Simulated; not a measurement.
## The substitutional impurity Te_F in LiF (Fm-3m) at charge 0

Wanted: the geometry of Te_F at charge 0 in LiF (Fm-3m), and the states that it brings. We take a cell of 54 host atoms with 1 F taken out and 1 Te put in.

Calculated with an electronic-structure code; plane-wave PAW DFT, PBEsol; relaxation and single points of a defect supercell.

### Step 1. Set-up

The cell holds 54 atoms: 27 Li, 26 F and 1 Te. Its edges and angles: a = 8.499 Å, b = 8.499 Å, c = 8.499 Å, α = 60.0°, β = 60.0°, γ = 60.0°. It derives from LiF (space group Fm-3m). Nearest the centre at fractional (0.500, 0.500, 0.500): Te28 at 0.00 Å, Li29 at 2.00 Å, Li35 at 2.00 Å, Li51 at 2.00 Å, Li47 at 2.00 Å, Li45 at 2.00 Å, Li33 at 2.00 Å, F12 at 2.83 Å.

The host's dielectric constants go in as inputs: 2.09 for the electrons alone, 9.46 with the ions, from a response run on this crystal (DFPT, PBEsol) at that run's own cell.

The cell's shortest repeat is 8.5 Å.

Spin is on, and the cell's moment is fixed at 1 μB.

### Step 2. Geometry, PBEsol

Random displacements of about 0.05 Å break the site symmetry at the start, so that the relaxation can reach a distorted minimum if there is one. Forces are taken at one point at (¼, ¼, ¼). The electron count is odd, so at least one spin is unpaired; this run locks the moment at 1 μB.

The input, q0_M1.relax/input.yaml:

```yaml
crystal:
  lattice:
    - [0.0, 6.00988155, 6.00988155]
    - [6.00988155, 0.0, 6.00988155]
    - [6.00988155, 6.00988155, 0.0]
  atoms:
    - { symbol: Li, position: [0.0, 0.0, 0.0] }
    - { symbol: F, position: [0.16666667, 0.16666667, 0.16666667] }
    - { symbol: Li, position: [0.0, 0.0, 0.33333333] }
    - { symbol: F, position: [0.16666667, 0.16666667, 0.5] }
    - { symbol: Li, position: [0.0, 0.0, 0.66666667] }
    - { symbol: F, position: [0.16666667, 0.16666667, 0.83333333] }
    - { symbol: Li, position: [0.0, 0.33333333, 0.0] }
    - { symbol: F, position: [0.16666667, 0.5, 0.16666667] }
    - { symbol: Li, position: [0.0, 0.33333333, 0.33333333] }
    - { symbol: F, position: [0.16666667, 0.5, 0.5] }
    - { symbol: Li, position: [0.0, 0.33333333, 0.66666667] }
    - { symbol: F, position: [0.16666667, 0.5, 0.83333333] }
    - { symbol: Li, position: [0.0, 0.66666667, 0.0] }
    - { symbol: F, position: [0.16666667, 0.83333333, 0.16666667] }
    - { symbol: Li, position: [0.0, 0.66666667, 0.33333333] }
    - { symbol: F, position: [0.16666667, 0.83333333, 0.5] }
    - { symbol: Li, position: [0.0, 0.66666667, 0.66666667] }
    - { symbol: F, position: [0.16666667, 0.83333333, 0.83333333] }
    - { symbol: Li, position: [0.33333333, 0.0, 0.0] }
    - { symbol: F, position: [0.5, 0.16666667, 0.16666667] }
    - { symbol: Li, position: [0.33333333, 0.0, 0.33333333] }
    - { symbol: F, position: [0.5, 0.16666667, 0.5] }
    - { symbol: Li, position: [0.33333333, 0.0, 0.66666667] }
    - { symbol: F, position: [0.5, 0.16666667, 0.83333333] }
    - { symbol: Li, position: [0.33333333, 0.33333333, 0.0] }
    - { symbol: F, position: [0.5, 0.5, 0.16666667] }
    - { symbol: Li, position: [0.33333333, 0.33333333, 0.33333333] }
    - { symbol: Te, position: [0.5, 0.5, 0.5] }
    - { symbol: Li, position: [0.33333333, 0.33333333, 0.66666667] }
    - { symbol: F, position: [0.5, 0.5, 0.83333333] }
    - { symbol: Li, position: [0.33333333, 0.66666667, 0.0] }
    - { symbol: F, position: [0.5, 0.83333333, 0.16666667] }
    - { symbol: Li, position: [0.33333333, 0.66666667, 0.33333333] }
    - { symbol: F, position: [0.5, 0.83333333, 0.5] }
    - { symbol: Li, position: [0.33333333, 0.66666667, 0.66666667] }
    - { symbol: F, position: [0.5, 0.83333333, 0.83333333] }
    - { symbol: Li, position: [0.66666667, 0.0, 0.0] }
    - { symbol: F, position: [0.83333333, 0.16666667, 0.16666667] }
    - { symbol: Li, position: [0.66666667, 0.0, 0.33333333] }
    - { symbol: F, position: [0.83333333, 0.16666667, 0.5] }
    - { symbol: Li, position: [0.66666667, 0.0, 0.66666667] }
    - { symbol: F, position: [0.83333333, 0.16666667, 0.83333333] }
    - { symbol: Li, position: [0.66666667, 0.33333333, 0.0] }
    - { symbol: F, position: [0.83333333, 0.5, 0.16666667] }
    - { symbol: Li, position: [0.66666667, 0.33333333, 0.33333333] }
    - { symbol: F, position: [0.83333333, 0.5, 0.5] }
    - { symbol: Li, position: [0.66666667, 0.33333333, 0.66666667] }
    - { symbol: F, position: [0.83333333, 0.5, 0.83333333] }
    - { symbol: Li, position: [0.66666667, 0.66666667, 0.0] }
    - { symbol: F, position: [0.83333333, 0.83333333, 0.16666667] }
    - { symbol: Li, position: [0.66666667, 0.66666667, 0.33333333] }
    - { symbol: F, position: [0.83333333, 0.83333333, 0.5] }
    - { symbol: Li, position: [0.66666667, 0.66666667, 0.66666667] }
    - { symbol: F, position: [0.83333333, 0.83333333, 0.83333333] }
  host:
    repeats: [3, 3, 3]
    atoms:
      - { symbol: Li, position: [0.0, 0.0, 0.0] }
      - { symbol: F, position: [0.5, 0.5, 0.5] }
basis:
  ecutwfc: 420
  xc_grid: 2
hamiltonian:
  xc: pbesol
  pseudopotentials: { kind: paw, paw: { folder: soft_1 }, xc_functional: pbe }
kpoints:
  mp_grid: { grid: [1, 1, 1], shift: [0.25, 0.25, 0.25] }
magnetization:
  spin_polarized: true
  initial_magnetization: 1
  spin_locking: { lock_magnetization: hard }
scf:
  occupations: { method: fixed }
  max_iter: 100
output:
  forces: true
  charged_corrections:
    epsilon: 2.09
    static_epsilon: 9.46
    defect_position: [0.5, 0.5, 0.5]
relax:
  f_tol: 0.02
  max_steps: 80
  random_displacement: { amplitude: 0.05, seed: 4286 }
checkpoint:
  write: "../q0_M1.relax.run"
  compress: false
  write_wavefunctions: true
  write_every: 100000
```

Launch:

```console
> dft run input.yaml --threads 4 --pin off --max-ram 7536MiB --backend cpu --events-out ev --progress --plain --runs-dir out
```

Numbers of over 12 decimals in the logs are rounded to 6 here.

Output:

```text
[... repeated set-up lines and file paths are left out, and long positions are rounded to six places ...]
Engine: dft, aarch64-unknown-linux-gnu
Pseudopotentials: kind: paw
Pseudopotential: Li, paw, valence charge 3, recommended cutoff 420 eV (normal), soft_1/Li.paw
Pseudopotential: F, paw, valence charge 7, recommended cutoff 420 eV (normal), soft_1/F.paw
Pseudopotential: Te, paw, valence charge 16, recommended cutoff 420 eV (normal), soft_1/Te.paw
Functional definition: PBEsol
  exchange = pbesol_x
  correlation = pbesol_c
Crystal: 54 atoms, lattice volume = 434.138 Å³
Basis set: ecut = 420 eV, 8441 PW (Γ), exchange–correlation on 120×120×120 points (8 copies of the dense FFT grid, shifted against one another)
Bands: 194, of which v1, the nominal top of the filled ones, is band 140 counted from 1 (139 counted from 0)
Symmetry: 1 space group operations
k-points: 1
Non-local potential: Li, projectors of the file, l = 0: 3, l = 1: 2, l = 2: 1
Non-local potential: F, projectors of the file, l = 0: 2, l = 1: 2, l = 2: 1
Non-local potential: Te, projectors of the file, l = 0: 2, l = 1: 2, l = 2: 2, l = 3: 1
PAW form: soft (Blöchl's): semilocal exchange-correlation on the pseudo side does not see the compensation charge
PAW frozen core: F, regenerated for the run's functional, and the local potential with it (the file was generated under x = pbe(κ = 0.804, μ = 0.219515), c = pbe(β = 0.066725))
PAW frozen core: Te, regenerated for the run's functional, and the local potential with it (the file was generated under x = pbe(κ = 0.804, μ = 0.219515), c = pbe(β = 0.066725))
PAW one-centre angular grid: Li, 110 points (default); XC on 64 Gauss nodes
PAW one-centre angular grid: F, 110 points (default); XC on 64 Gauss nodes
PAW one-centre angular grid: Te, 590 points (default); XC on 64 Gauss nodes
Initial density: superposition of atomic densities (chi_scale 0.1, normalization cell, long waves kept (reshape's long-wave potential 0.93 eV rms))
Starting moments: Σ|m| = 1 μB on 54 of 54 sites
Initial wavefunctions: pseudopotential atomic-orbital guess
Functional: x = pbesol(κ = 0.804, μ = 0.123457), c = pbesol(β = 0.046)
SCF iter   1: F=—  HF=-33282.151102 eV  |F-HF|=—  |Δ(HF+E_count)|=         —  Δρ=5.23e-2 (↑4.48e-2 ↓5.23e-2)  dr2=6.88e1  dr2_m=3.22e-1  M=1.000 μB ∫|m|=1.028 μB  β_m=0.30  ethr=3.10e-3  ⟨swp⟩=7.0  Hψ=1346  notcnv=0  defer=102
preconditioner: auto → Resta (q_TF=auto, 2.534 Å⁻¹)  ε∞=3.0  [insulator: Δε(μ)=0.069 eV  Ē_g=18.604 eV  n_scr=112 (ndim 8)  ℏωp=26.1 eV  f_vac=0.000  ε∞_Penn≈3.0]
spin=Collinear: Resta preconditioning applied to the charge; magnetization (m = ρ↑ − ρ↓) channel mixes plain (no charge-response kernel on spin).
SCF iter   2: F=—  HF=-33268.954994 eV  |F-HF|=—  |Δ(HF+E_count)|=    1.32e1  Δρ=3.19e-2 (↑2.59e-2 ↓3.19e-2)  dr2=2.81e1  dr2_m=2.10e-1  M=1.000 μB ∫|m|=1.046 μB  β_m=0.48  ethr=3.10e-3  ⟨swp⟩=5.0  Hψ=655  notcnv=0  defer=102
SCF iter   3: F=—  HF=-33264.455171 eV  |F-HF|=—  |Δ(HF+E_count)|=    4.50e0  Δρ=2.45e-2 (↑1.55e-2 ↓2.45e-2)  dr2=4.20e0  dr2_m=2.90e-1  M=1.000 μB ∫|m|=1.136 μB  β_m=0.46  ethr=3.10e-3  ⟨swp⟩=3.5  Hψ=670  notcnv=0  defer=101
SCF iter   4: F=—  HF=-33263.767118 eV  |F-HF|=—  |Δ(HF+E_count)|=   6.88e-1  Δρ=1.37e-2 (↑5.97e-3 ↓1.37e-2)  dr2=1.03e0  dr2_m=1.87e-1  M=1.000 μB ∫|m|=1.121 μB  β_m=0.52  ethr=1.51e-3  ⟨swp⟩=2.0  Hψ=625  notcnv=0  defer=103
SCF iter   5: F=—  HF=-33263.778738 eV  |F-HF|=—  |Δ(HF+E_count)|=   1.16e-2  Δρ=1.09e-2 (↑3.83e-3 ↓1.09e-2)  dr2=6.55e-1  dr2_m=1.17e-1  M=1.000 μB ∫|m|=1.097 μB  β_m=0.47  ethr=3.68e-4  ⟨swp⟩=2.0  Hψ=493  notcnv=0  defer=105
SCF iter   6: F=—  HF=-33263.758622 eV  |F-HF|=—  |Δ(HF+E_count)|=   2.01e-2  Δρ=6.50e-3 (↑2.00e-3 ↓6.50e-3)  dr2=2.37e-1  dr2_m=4.54e-2  M=1.000 μB ∫|m|=1.081 μB  β_m=0.57  ethr=2.35e-4  ⟨swp⟩=2.0  Hψ=382  notcnv=0  defer=105
SCF iter   7: F=—  HF=-33263.795724 eV  |F-HF|=—  |Δ(HF+E_count)|=   3.71e-2  Δρ=1.07e-2 (↑1.15e-3 ↓1.07e-2)  dr2=6.30e-1  dr2_m=1.06e-1  M=1.000 μB ∫|m|=1.068 μB  β_m=0.40  ethr=8.51e-5  ⟨swp⟩=2.5  Hψ=572  notcnv=0  defer=105  recentre
SCF iter   8: F=—  HF=-33263.765874 eV  |F-HF|=—  |Δ(HF+E_count)|=   2.99e-2  Δρ=7.05e-3 (↑6.09e-4 ↓7.05e-3)  dr2=2.68e-1  dr2_m=4.88e-2  M=1.000 μB ∫|m|=1.046 μB  β_m=0.37  ethr=8.51e-5  ⟨swp⟩=2.5  Hψ=382  notcnv=0  defer=105
SCF iter   9: F=—  HF=-33263.764705 eV  |F-HF|=—  |Δ(HF+E_count)|=   1.17e-3  Δρ=6.27e-3 (↑4.67e-4 ↓6.27e-3)  dr2=2.11e-1  dr2_m=3.89e-2  M=1.000 μB ∫|m|=1.044 μB  β_m=0.66  ethr=8.51e-5  ⟨swp⟩=1.0  Hψ=296  notcnv=0  defer=104
SCF iter  10: F=—  HF=-33263.764296 eV  |F-HF|=—  |Δ(HF+E_count)|=   4.09e-4  Δρ=7.28e-3 (↑3.15e-4 ↓7.28e-3)  dr2=2.76e-1  dr2_m=5.24e-2  M=1.000 μB ∫|m|=1.043 μB  β_m=0.41  ethr=7.55e-5  ⟨swp⟩=1.0  Hψ=296  notcnv=0  defer=102
SCF iter  11: F=—  HF=-33263.764637 eV  |F-HF|=—  |Δ(HF+E_count)|=   3.41e-4  Δρ=5.76e-3 (↑2.26e-4 ↓5.76e-3)  dr2=1.76e-1  dr2_m=3.34e-2  M=1.000 μB ∫|m|=1.056 μB  β_m=0.38  ethr=7.55e-5  ⟨swp⟩=1.5  Hψ=297  notcnv=0  defer=100
SCF iter  12: F=—  HF=-33263.764029 eV  |F-HF|=—  |Δ(HF+E_count)|=   6.09e-4  Δρ=4.92e-3 (↑1.49e-4 ↓4.92e-3)  dr2=1.28e-1  dr2_m=2.42e-2  M=1.000 μB ∫|m|=1.048 μB  β_m=0.34  ethr=6.32e-5  ⟨swp⟩=1.0  Hψ=296  notcnv=0  defer=97
SCF iter  13: F=—  HF=-33263.762781 eV  |F-HF|=—  |Δ(HF+E_count)|=   1.25e-3  Δρ=1.72e-3 (↑9.76e-5 ↓1.72e-3)  dr2=1.60e-2  dr2_m=2.95e-3  M=1.000 μB ∫|m|=1.036 μB  β_m=0.67  ethr=4.58e-5  ⟨swp⟩=1.0  Hψ=296  notcnv=0  defer=98
SCF iter  14: F=—  HF=-33263.763178 eV  |F-HF|=—  |Δ(HF+E_count)|=   3.97e-4  Δρ=7.21e-3 (↑9.28e-5 ↓7.21e-3)  dr2=2.76e-1  dr2_m=5.16e-2  M=1.000 μB ∫|m|=1.037 μB  β_m=0.44  ethr=5.74e-6  ⟨swp⟩=1.5  Hψ=434  notcnv=0  defer=104  recentre
SCF iter  15: F=—  HF=-33263.762604 eV  |F-HF|=—  |Δ(HF+E_count)|=   5.74e-4  Δρ=1.61e-3 (↑3.58e-5 ↓1.61e-3)  dr2=1.37e-2  dr2_m=2.60e-3  M=1.000 μB ∫|m|=1.036 μB  β_m=0.35  ethr=5.74e-6  ⟨swp⟩=1.5  Hψ=378  notcnv=0  defer=99
SCF iter  16: F=—  HF=-33263.762532 eV  |F-HF|=—  |Δ(HF+E_count)|=   7.20e-5  Δρ=9.56e-4 (↑2.40e-5 ↓9.56e-4)  dr2=4.72e-3  dr2_m=9.18e-4  M=1.000 μB ∫|m|=1.036 μB  β_m=0.14  ethr=4.92e-6  ⟨swp⟩=1.0  Hψ=296  notcnv=0  defer=93
SCF iter  17: F=—  HF=-33263.763393 eV  |F-HF|=—  |Δ(HF+E_count)|=   8.61e-4  Δρ=4.74e-3 (↑3.93e-5 ↓4.74e-3)  dr2=1.20e-1  dr2_m=2.23e-2  M=1.000 μB ∫|m|=1.046 μB  β_m=0.35  ethr=1.69e-6  ⟨swp⟩=1.0  Hψ=342  notcnv=0  defer=93  recentre
SCF iter  18: F=—  HF=-33263.763053 eV  |F-HF|=—  |Δ(HF+E_count)|=   3.40e-4  Δρ=6.70e-4 (↑1.36e-5 ↓6.70e-4)  dr2=2.40e-3  dr2_m=4.49e-4  M=1.000 μB ∫|m|=1.036 μB  β_m=0.30  ethr=1.69e-6  ⟨swp⟩=1.5  Hψ=297  notcnv=0  defer=93
[...]
relax step  13: F+E_penalty+E_count = -33269.24910442 eV  Δ(F+E_penalty+E_count) = -2.308e-3 eV  max|allowed force component| = 4.013e-2 eV/Å  Δτ_max = 0.0292 Å  (8 SCF iters, accepted)
relax step  14: F+E_penalty+E_count = -33269.24961272 eV  Δ(F+E_penalty+E_count) = -5.083e-4 eV  max|allowed force component| = 4.530e-2 eV/Å  Δτ_max = 0.0214 Å  (6 SCF iters, dr2 threshold 1.26e-6 eV, accepted)
relax step  15: F+E_penalty+E_count = -33269.22833929 eV  Δ(F+E_penalty+E_count) = +2.127e-2 eV  max|allowed force component| = 1.613e-1 eV/Å  Δτ_max = 0.1256 Å  (8 SCF iters, dr2 threshold 1.61e-6 eV, rejected (line search))
SCF iter   1: F=—  HF=-33269.225634 eV  |F-HF|=—  |Δ(HF+E_count)|=         —  Δρ=3.42e-3 (↑2.70e-3 ↓3.42e-3)  dr2=8.86e-2  dr2_m=2.70e-3  M=1.000 μB ∫|m|=1.088 μB  β_m=0.30  ethr=3.12e-4  ⟨swp⟩=5.5  Hψ=767  notcnv=0  defer=105
SCF iter   2: F=—  HF=-33269.236514 eV  |F-HF|=—  |Δ(HF+E_count)|=   1.09e-2  Δρ=2.33e-3 (↑1.93e-3 ↓2.33e-3)  dr2=4.26e-2  dr2_m=9.12e-4  M=1.000 μB ∫|m|=1.087 μB  β_m=0.62  ethr=3.18e-5  ⟨swp⟩=2.0  Hψ=406  notcnv=0  defer=105
SCF iter   3: F=—  HF=-33269.249773 eV  |F-HF|=—  |Δ(HF+E_count)|=   1.33e-2  Δρ=4.21e-4 (↑3.64e-4 ↓4.21e-4)  dr2=1.82e-3  dr2_m=1.30e-5  M=1.000 μB ∫|m|=1.088 μB  β_m=0.61  ethr=1.53e-5  ⟨swp⟩=3.0  Hψ=579  notcnv=0  defer=105
SCF iter   4: F=—  HF=-33269.249737 eV  |F-HF|=—  |Δ(HF+E_count)|=   3.56e-5  Δρ=1.59e-4 (↑1.09e-4 ↓1.59e-4)  dr2=2.23e-4  dr2_m=6.81e-6  M=1.000 μB ∫|m|=1.088 μB  β_m=0.66  ethr=6.53e-7  ⟨swp⟩=2.0  Hψ=532  notcnv=0  defer=105
SCF iter   5: F=—  HF=-33269.249763 eV  |F-HF|=—  |Δ(HF+E_count)|=   2.62e-5  Δρ=3.81e-5 (↑3.77e-5 ↓3.81e-5)  dr2=1.70e-5  dr2_m=3.29e-8  M=1.000 μB ∫|m|=1.088 μB  β_m=0.70  ethr=8.01e-8  ⟨swp⟩=2.0  Hψ=518  notcnv=0  defer=94
SCF iter   6: F=—  HF=-33269.250329 eV  |F-HF|=—  |Δ(HF+E_count)|=   5.66e-4  Δρ=1.98e-5 (↑1.78e-5 ↓1.98e-5)  dr2=3.77e-6  dr2_m=3.04e-8  M=1.000 μB ∫|m|=1.088 μB  β_m=0.68  ethr=6.08e-9  ⟨swp⟩=2.0  Hψ=616  notcnv=0  defer=92
SCF iter   7: F=—  HF=-33269.250330 eV  |F-HF|=—  |Δ(HF+E_count)|=   9.95e-7  Δρ=5.82e-6 (↑5.27e-6 ↓5.82e-6)  dr2=2.88e-7  dr2_m=2.55e-9  M=1.000 μB ∫|m|=1.088 μB  β_m=0.75  ethr=1.35e-9  ⟨swp⟩=2.0  Hψ=570  notcnv=0  defer=92
iter 8 did not close the SCF: its close was put off for a magnetic moment that had not settled (scf_convergence_deferred on its scf_iter line)
SCF iter   8: F=-33269.250331 eV  HF=-33269.250331 eV  |F-HF|=4.22e-10  |Δ(HF+E_count)|=   3.07e-7  Δρ=1.66e-6 (↑1.30e-6 ↓1.66e-6)  dr2=2.21e-8  dr2_m=1.60e-9  M=1.000 μB ∫|m|=1.088 μB  β_m=0.77  ethr=3.58e-11  ⟨swp⟩=4.0  Hψ=1038  notcnv=0
iter 9 did not close the SCF: its close was put off for a magnetic moment that had not settled (scf_convergence_deferred on its scf_iter line)
SCF iter   9: F=-33269.250331 eV  HF=-33269.250331 eV  |F-HF|=2.23e-9  |Δ(HF+E_count)|=   7.44e-9  Δρ=9.43e-7 (↑6.48e-7 ↓9.43e-7)  dr2=6.24e-9  dr2_m=4.96e-10  M=1.000 μB ∫|m|=1.088 μB  β_m=0.73  ethr=7.94e-12  ⟨swp⟩=1.5  Hψ=900  notcnv=0
SCF iter  10: F=-33269.250331 eV  HF=-33269.250331 eV  |F-HF|=0.00e0  |Δ(HF+E_count)|=  6.69e-10  Δρ=2.14e-7 (↑1.21e-7 ↓2.14e-7)  dr2=2.97e-10  dr2_m=4.98e-11  M=1.000 μB ∫|m|=1.088 μB  ethr=2.24e-12  ⟨swp⟩=1.0  Hψ=899  notcnv=0
SCF 16 converged in 10 iterations: F = -33269.250331 eV  dr2 = 2.97e-10
relax step  16: F+E_penalty+E_count = -33269.25033068 eV  Δ(F+E_penalty+E_count) = -7.180e-4 eV  max|allowed force component| = 9.456e-3 eV/Å  Δτ_max = 0.0173 Å  (10 SCF iters, accepted)
NSCF: frozen V_eff on 1 k-points
the band table was solved once a step of the walk had ended and its energy, with any forces and stress, was formed, with the checks that follow a solve (1819 applications of the Hamiltonian). They found nothing against the state; [...]
SCF converged after 10 iterations
Stability checked in part: among states of this total moment the steps that led to this state did not find it unstable. No probe was made; neither looks for a lower state of another moment (fixed_total_moment; see scf.lower_state_search)
Magnetization: 1.0000 μB (140.0000 up, 139.0000 down)
Absolute magnetization: 1.0772 μB (∫|ρ↑−ρ↓|, with the PAW one-centre terms)
Spin contamination: 0.0021 ħ² per cell (⟨S²⟩ above its minimum at these occupations)
Per-site moments (μB) at R_I (Å): [(3.6373123687138792e-6, 0.791464), (-0.000137105, 0.813115), (1.3353527068663492e-5, 0.776481), [... 51 left out ...]
Free energy (F): -33269.250331 eV
Harris-Foulkes:  -33269.250331 eV  (|F-HF|=0.00e0)
Internal energy: -33269.250331 eV  (E = F + TS)
E sigma→0 (E₀):  -33269.250331 eV
Fermi energy:    5.830542 (↑ 5.617029, ↓ 5.830542) eV
--- Per-component energies (eV) ---
  E_band       = -3201.095274
  E_kinetic    = 5826.617531
  E_local      = -18052.447426  (includes V_loc(G=0)·N_el)
  E_nonlocal   = 1830.628828
  E_hartree    = 6474.830949
  E_xc         = -2370.834341
  E_vxc        = -3008.301665  (∫ρ·V_xc dr)
  E_paw        = -10366.819694  (= ΣΔE_a)
  E_vpaw       = -2747.280253  (= ΣTr[D̂ρ^β])
  E_aug_tail   = 0.025746  (compensation charges beyond the density's cutoff)
  E_ewald      = -16612.730244
  E_core_change = 1.478320  (= ΣΔE_core)
  E_smearing   = -0.000000  (= −TS)
  E_closure    = 0.000000  (closes the sum)
  Σ components = -33269.250331   (vs F -33269.250331, Δ=0.00e0)
--- Forces (eV/Å), atoms counted from 1 ---
  atom   1  Li     0.00034998     0.00250236     0.00021648
  atom   2  F     -0.00014752     0.00082995     0.00207826
  [... 7 atoms left out ...]
  atom  10  F      0.00305047     0.00437669     0.00216991
  [... 13 atoms left out ...]
  atom  24  F      0.00411332     0.00289917    -0.00519265
  [... 3 atoms left out ...]
  atom  28  Te    -0.00354562     0.00022579     0.00250574
  atom  29  Li    -0.00485266     0.00115607     0.00012247
  [... 2 atoms left out ...]
  atom  32  F     -0.00048876    -0.00340765     0.00531894
  atom  33  Li    -0.00208140    -0.00648550     0.00173023
  [... 1 atom left out ...]
  atom  35  Li    -0.00281664    -0.00107923     0.00106018
  [... 9 atoms left out ...]
  atom  45  Li     0.00227293     0.00174209    -0.00222401
  [... 1 atom left out ...]
  atom  47  Li     0.00679978     0.00334135     0.00115573
  [... 3 atoms left out ...]
  atom  51  Li     0.00483680    -0.00354641    -0.00074140
  [... 3 atoms left out ...]
  max |Σ_I F_I| component: 5.45e-6 eV/Å
--- Band table (eV) ---
  k-point 0 ↑: bands = ["-38.5768", "-38.5304", "-38.4805", "-38.4757", [... 186 left out ...] "19.1054", "19.1996", "19.2745", "19.4671"]
  k-point 0 ↓: bands = ["-38.5603", "-38.5230", "-38.4742", "-38.4699", [... 186 left out ...] "19.1242", "19.2191", "19.3169", "19.5143"]
--- Relaxed structure (16 steps of the walk, 12 accepted, 0 SCFs on fresh bases) ---
  F+E_penalty+E_count = -33269.25033068 eV   max|allowed force component| = 9.456e-3 eV/Å
  atoms:
    - { symbol: Li, position: [0.002068, -0.000179, -0.003596] }
    - { symbol: F, position: [0.167645, 0.165653, 0.163229] }
    [... 7 atoms left out ...]
    - { symbol: F, position: [0.141220, 0.501556, 0.502265] }
    [... 13 atoms left out ...]
    - { symbol: F, position: [0.499189, 0.162761, 0.835303] }
    [... 3 atoms left out ...]
    - { symbol: Te, position: [0.496760, 0.515770, 0.473556] }
    - { symbol: Li, position: [0.314976, 0.298754, 0.690617] }
    [... 2 atoms left out ...]
    - { symbol: F, position: [0.506683, 0.851438, 0.148485] }
    - { symbol: Li, position: [0.240809, 0.702228, 0.354598] }
    [... 1 atom left out ...]
    - { symbol: Li, position: [0.321088, 0.691008, 0.694413] }
    [... 9 atoms left out ...]
    - { symbol: Li, position: [0.692200, 0.279565, 0.324629] }
    [... 1 atom left out ...]
    - { symbol: Li, position: [0.697926, 0.312155, 0.675931] }
    [... 3 atoms left out ...]
    - { symbol: Li, position: [0.696619, 0.699646, 0.333170] }
    [... 3 atoms left out ...]
```

Elapsed: 2.9 min, on 4 threads of Arm Neoverse V1, shared host; peak memory 1.3 GiB; 11 min of CPU time.

Relaxation path:

```csv
step,energy less that of the first step (eV),largest force component (eV/Å)
1,0.0000,5.6854
2,-4.0036,2.4225
3,-4.9430,0.8014
4,-5.4221,0.1750
5,-5.4021,0.3638
6,-5.4735,0.0450
7,-5.4672,0.1166
8,-5.4766,0.0262
9,-5.4789,0.0216
10,-5.4818,0.0408
11,-5.4838,0.0453
12,-5.4777,0.0954
13,-5.4861,0.0401
14,-5.4866,0.0453
15,-5.4653,0.1613
16,-5.4873,0.0095
```

Relaxation steps 5, 7, 12, 15 were tried and not accepted.

The atoms that moved most (Å, from the sites as typed, ahead of the random displacement, the mean shift of all atoms taken out):

```csv
atom,dx,dy,dz,length
Li33,0.345,-0.425,-0.340,0.644
Li51,0.200,0.183,0.381,0.468
Li45,-0.372,0.105,-0.167,0.421
Li35,0.316,0.097,0.075,0.339
Li29,-0.061,0.037,-0.316,0.323
Li47,-0.068,0.247,0.063,0.264
F16,0.140,-0.159,-0.033,0.215
Te28,-0.061,-0.175,0.078,0.201
```

The largest force component ends at 0.0095 eV/Å, within the tolerance of 0.02 eV/Å. The energy fell by 5.49 eV, counted from the randomly displaced start.

Neighbours of Te28 at the end:

```csv
atom,distance (Å)
Li33,2.327
Li45,2.344
Li51,2.348
Li35,2.396
Li29,2.406
Li47,2.425
F32,2.812
F26,2.847
F44,2.883
```

(Part 1 of 2 ends here.)

[Logs are printed without paths, hosts, clocks, repeated set-up lines and the standing remarks that a program may print on its own settings, such as how far it seeks lower states.]

[Hosts, paths, dates, database ids (printed as entryN), source tags and the programs' standing remarks are cut or masked in the printed files.]

[A defect's name tells the site on which it was built; relaxed atoms can leave that site.]

[For some hosts the program warned that the k-mesh of the response run may be too coarse for force constants and the static dielectric constant; such warnings are not shown here.]
